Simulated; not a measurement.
# The (100) face of fcc Au (6-atom slab): surface electronic structure, part 3 of 3

Wanted: the bands by layer, the work function or ionisation potential, and valence spectra of the (100) face of fcc Au (6-atom slab). Spin–orbit coupling is left out of the bands unless a step names it.

DFT, PBEsol, plane-wave PAW, default files, scalar-relativistic.

So far, work function, upper face (eV): step 3 (relaxing the atoms) 5.16; step 4 (bands by layer) 5.19.

## Step 5: Core holes

System of this step: Au. The cell holds 24 atoms: 24 Au. Cell: a = 5.756 Å, b = 8.140 Å, c = 26.175 Å, α = 90.0°, β = 90.0°, γ = 135.0°. It derives from Au. How the cell was made: stoichiometric; both faces alike. Regions: L1, 4 atoms (4 Au); L2, 4 atoms (4 Au); L3, 4 atoms (4 Au); mid, 4 atoms (4 Au); rest, 8 atoms (8 Au). Vacuum lies along c.

XPS shifts tell sites apart. Each chosen atom gets a core hole in a self-consistent pass of its own, in a cell repeated 2×2×1 to part the hole from its images.

File input.yaml:

```yaml
crystal:
  lattice:
    - [5.7558491988, 0.0, 0.0]
    - [-5.7558491988, 5.7558491988, 0.0]
    - [0.0, 0.0, 26.175]
  atoms:
    - { symbol: Au_h, position: [0.5, 0.5, 0.6943110042] }
    - { symbol: Au, position: [0.5, 1.0, 0.6943110042] }
    - { symbol: Au, position: [1.0, 0.5, 0.6943110042] }
    - { symbol: Au, position: [1.0, 1.0, 0.6943110042] }
    - { symbol: Au_h, position: [0.5, 0.25, 0.6171752062] }
    - { symbol: Au, position: [0.5, 0.75, 0.6171752062] }
    - { symbol: Au, position: [1.0, 0.25, 0.6171752062] }
    - { symbol: Au, position: [1.0, 0.75, 0.6171752062] }
    - { symbol: Au_h, position: [0.5, 0.5, 0.53887297] }
    - { symbol: Au, position: [0.5, 1.0, 0.53887297] }
    - { symbol: Au, position: [1.0, 0.5, 0.53887297] }
    - { symbol: Au, position: [1.0, 1.0, 0.53887297] }
    - { symbol: Au_h, position: [0.5, 0.25, 0.46112703] }
    - { symbol: Au, position: [0.5, 0.75, 0.46112703] }
    - { symbol: Au, position: [1.0, 0.25, 0.46112703] }
    - { symbol: Au, position: [1.0, 0.75, 0.46112703] }
    - { symbol: Au, position: [0.5, 0.5, 0.3828247938] }
    - { symbol: Au, position: [0.5, 1.0, 0.3828247938] }
    - { symbol: Au, position: [1.0, 0.5, 0.3828247938] }
    - { symbol: Au, position: [1.0, 1.0, 0.3828247938] }
    - { symbol: Au, position: [0.5, 0.25, 0.3056889958] }
    - { symbol: Au, position: [0.5, 0.75, 0.3056889958] }
    - { symbol: Au, position: [1.0, 0.25, 0.3056889958] }
    - { symbol: Au, position: [1.0, 0.75, 0.3056889958] }
kpoints:
  mp_grid: { grid: [10, 10, 1] }
scf:
  occupations: { method: fermi_dirac, width: 0.05 }
  n_extra_bands: 8
hamiltonian:
  xc: pbesol
  pseudopotentials: { kind: paw }
output:
  forces: true
  write_potential: true
  volumetric_format: []
  core_levels:
    shells: { Au_h: "4f" }
    counted_from: fermi_level
    add_spin: always
```

The run is started by

```sh
$ dft run input.yaml --threads 8 --pin off --max-ram 23552MiB --backend cpu --events-out ev --progress --plain --runs-dir out
```

Numbers of over 12 decimals in the logs are rounded to 6 here.

The program printed:

```text
[...]
Crystal: 24 atoms, lattice volume = 867.173 Å³
Basis set: ecut = 420 eV, 17011 PW (Γ), exchange–correlation on 80×120×360 points (8 copies of the dense FFT grid, shifted against one another)
Bands: 236, of which v1, the nominal top of the filled ones, is band 228 counted from 1 (227 counted from 0)
Symmetry: 2 space group operations
[...]
k-points: 31 of 100 (time reversal used)
[...]
SCF iter   1: F=—  HF=-312165.654764 eV  |F-HF|=—  |Δ(HF+E_count)|=         —  Δρ=6.11e-3  dr2=3.02e0  ethr=1.77e-3  ⟨swp⟩=6.5  Hψ=29227  notcnv=0
[...]
SCF iter   8: F=-312165.495533 eV  HF=-312165.495533 eV  |F-HF|=4.05e-8  |Δ(HF+E_count)|=   3.82e-7  Δρ=2.04e-6  dr2=2.59e-8  ethr=2.19e-11  ⟨swp⟩=10.5  Hψ=66266  notcnv=0
SCF 1 converged in 8 iterations: F = -312165.495533 eV  dr2 = 2.59e-8
[...]
── core hole 1/4: 4f of Au_h 0 ──
── 4f of Au_h 0: 84.460 eV over the cell without the hole, in 10 iterations ──
── core hole 2/4: 4f of Au_h 4 ──
── 4f of Au_h 4: 84.879 eV over the cell without the hole, in 10 iterations ──
── core hole 3/4: 4f of Au_h 8 ──
── 4f of Au_h 8: 84.924 eV over the cell without the hole, in 10 iterations ──
── core hole 4/4: 4f of Au_h 12 ──
── 4f of Au_h 12: 84.924 eV over the cell without the hole, in 10 iterations ──
SCF converged after 8 iterations
Free energy (F): -312165.495533 eV
[...]
Internal energy: -312165.445176 eV  (E = F + TS)
E sigma→0 (E₀):  -312165.470355 eV
Entropy (-TS):   -0.050357 eV (-2.098 meV/atom)
Fermi energy:    6.863265 eV
[...]
--- Forces (eV/Å), atoms counted from 1 ---
  atom   1  Au_h     0.00000001    -0.00000001     0.00108670
  atom   2  Au      -0.00000002     0.00000002     0.00108669
  atom   3  Au      -0.00000001    -0.00000000     0.00108667
  atom   4  Au       0.00000000     0.00000001     0.00108667
  atom   5  Au_h     0.00000000    -0.00000000     0.00060438
  atom   6  Au      -0.00000001     0.00000001     0.00060436
  atom   7  Au      -0.00000000    -0.00000002     0.00060436
  atom   8  Au       0.00000002     0.00000000     0.00060436
  atom   9  Au_h     0.00000002    -0.00000002     0.06822968
  atom  10  Au       0.00000001    -0.00000001     0.06822967
  atom  11  Au       0.00000000    -0.00000000     0.06822967
  atom  12  Au       0.00000000    -0.00000000     0.06822967
  atom  13  Au_h     0.00000001    -0.00000001    -0.06822923
  atom  14  Au      -0.00000002     0.00000002    -0.06822922
  atom  15  Au      -0.00000001    -0.00000001    -0.06822922
  atom  16  Au       0.00000001     0.00000001    -0.06822922
  atom  17  Au       0.00000001    -0.00000001    -0.00060323
  atom  18  Au       0.00000001    -0.00000001    -0.00060323
  atom  19  Au      -0.00000001     0.00000000    -0.00060326
  atom  20  Au      -0.00000000     0.00000001    -0.00060326
  atom  21  Au       0.00000000    -0.00000000    -0.00109048
  atom  22  Au      -0.00000001     0.00000001    -0.00109046
  atom  23  Au      -0.00000001    -0.00000001    -0.00109045
  atom  24  Au       0.00000001     0.00000001    -0.00109045
  max |Σ_I F_I| component: 8.84e-6 eV/Å
--- Band table (eV; the first three rows and the last of 31) ---
  k-point 0: bands = [... 224 lower, 6.3586, 6.7126, 6.7126, 6.7126, 6.7126, 6.9947, 6.9947, 6.9947, ... 4 higher]
  k-point 1: bands = [... 224 lower, 6.5202, 6.5202, 6.7772, 6.7772, 6.9058, 7.0936, 7.0936, 7.2148, ... 4 higher]
  k-point 2: bands = [... 224 lower, 6.6118, 6.7568, 6.7568, 7.0193, 7.0193, 7.4233, 7.4233, 7.5799, ... 4 higher]
  k-point 30: bands = [... 224 lower, 5.7873, 5.7873, 5.7873, 5.7873, 6.9024, 6.9024, 6.9024, 6.9024, ... 4 higher]
--- Core levels from the Fermi level (as output.core_levels.counted_from types it; a hole's nearest image at 5.8 Å) ---
  the holes have spin, as output.core_levels.add_spin types it
  atom         alike  shell      binding/eV   shift/eV difference/eV images/eV   SCF
  Au_h 0           1     4f          84.460     +0.000        84.460         –    10
  Au_h 4           1     4f          84.879     +0.419        84.879         –    10
  Au_h 8           1     4f          84.924     +0.464        84.924         –    10
  Au_h 12          1     4f          84.924     +0.464        84.924         –    10
  the dataset of Au_h with a 4f hole: scattering error 0.003 eV; free atom: scalar-relativistic, large and small components
  the two lines of Au_h's 4f: 4f5/2 +2.084 eV and 4f7/2 -1.563 eV off its levels, 3 : 4 in strength
```

Wall time 18 min (8 threads of Arm Neoverse V2, shared host); peak memory 13 GiB.

Numbers from this step:

| Item | Value |
| --- | --- |
| free energy | -312165.4955 eV |
| energy at zero smearing | -312165.4704 eV |
| smearing term TS | 0.05036 eV |
| Fermi energy | 6.863 eV |
| symmetry operations | 2 |
| work function, upper face | 5.190 eV |
| work function, lower face | 5.190 eV |

Each level is the free energy with the hole less that without it. The electron goes to the Fermi level, so the difference is a binding energy from E_F. The hole's nearest image is 5.8 Å away.

```tsv
atom	region	shell	level (eV)	shift (eV)	j lines (eV)	doubts
Au1	layer 1	4f	84.46	-0.46	86.54 / 82.90	-
Au5	layer 2	4f	84.88	-0.05	86.96 / 83.32	-
Au9	layer 3	4f	84.92	-0.00	87.01 / 83.36	-
Au13	middle	4f	84.92	+0.00	87.01 / 83.36	-
```

Levels of p, d and f shells are means over their two j lines, weighted by degeneracy; the splitting comes from the atom's own solve. Shifts count from the last listed atom of each element.

The Au 4f lines of the listed atoms alone (other atoms of the cell aren't counted), as Gaussians 0.8 eV wide, no depth weighting. The intensity by Au 4f level; read off at these points:

```tsv
Au 4f level (eV)	intensity (%)
81.40	0.00178
81.60	0.0201
81.80	0.162
82.00	0.926
82.20	3.82
82.40	11.7
82.60	27.6
82.80	51.6
83.00	79.1
83.20	98.1
83.27	100.0
83.40	94.8
83.60	68.7
83.80	36.3
84.00	13.8
84.20	3.74
84.40	0.717
84.60	0.0985
84.80	0.00958
85.00	0.00136
85.20	0.00881
85.40	0.0765
85.60	0.473
85.80	2.11
86.00	6.93
86.20	17.3
86.40	34.0
86.60	54.6
86.80	71.4
86.93	75.0
87.00	73.5
87.20	57.2
87.40	32.6
87.60	13.4
87.80	3.94
88.00	0.820
88.20	0.122
88.40	0.0128
```

## Step 6: Outcome

```
work function                                                                 : 5.19 eV
states held at the top                                                        : 0.14 eV at (0,½) (50 % on each face); -1.06 eV at (½,0) (50 % on each face); -1.55 eV at (½,0) (50 % on each face); -1.83 eV at Γ (49 % on each face)
Au 5d centre of the filled part above −10 eV, from the plotted curve, layer 1 : -3.49 eV
Au 5d centre of the filled part above −10 eV, from the plotted curve, layer 3 : -4.14 eV
Au 5d centre of the filled part above −10 eV, from the plotted curve, middle  : -4.14 eV
Au core shifts among the listed atoms, from the last listed one               : -0.46 to +0.00 eV
```

The Fermi level of the (100) face of fcc Au (6-atom slab) lies 5.19 eV below the vacuum. 4 levels of weight over 0.3 between −3.0 and 1.4 eV at the labelled points keep to the outer layers (over 36 % in the top region, under 6 % in the middle), as surface states do (in so thin a slab a quantum-well level with a node in the middle can look the same); of these the nearest to the zero is at 0.14 eV ((0,½)), an empty state that only inverse or two-photon photoemission would see. Core shifts: Au -0.46 to +0.00 eV. Among the sites run, the most bound Au 4f level is that of Au13 (middle), tied with Au9, bonded to 12 Au; the least bound, 0.46 eV shallower, that of Au1 (layer 1), bonded to 8 Au. At 21.2 eV the valence spectrum has its highest listed peaks within 10.8 eV at 2.0 eV (Au 5d), 3.4 eV (Au 5d) and 4.3 eV (Au 5d). At 1486.7 eV the valence spectrum has its highest listed peaks within 11.2 eV at 2.0 eV (Au 5d), 3.4 eV (Au 5d) and 4.3 eV (Au 5d). The shell named is the one with most of the intensity, cross sections included, not always the one with most states there. Small or evenly spaced maxima in the DOS and spectra can be ripples of the k-mesh or the slab's few quantum-well levels. Spin–orbit coupling is left out, which matters for the heavy atoms here. The slab's own atoms span 10.2 Å, so bulk bands appear as a few quantum-well levels, and states of the two faces can mix.

[Logs are printed without paths, hosts, clocks, repeated set-up lines and the standing remarks that a program may print on its own settings, such as how far it seeks lower states.]

[Hosts, paths, dates, database ids (printed as entryN), source tags and the programs' standing remarks are cut or masked in the printed files.]

[Maps of the electrostatic potential energy from the program leave out the sawtooth potential of an applied field or a dipole correction, so their vacuum need not be flat; work functions include it.]
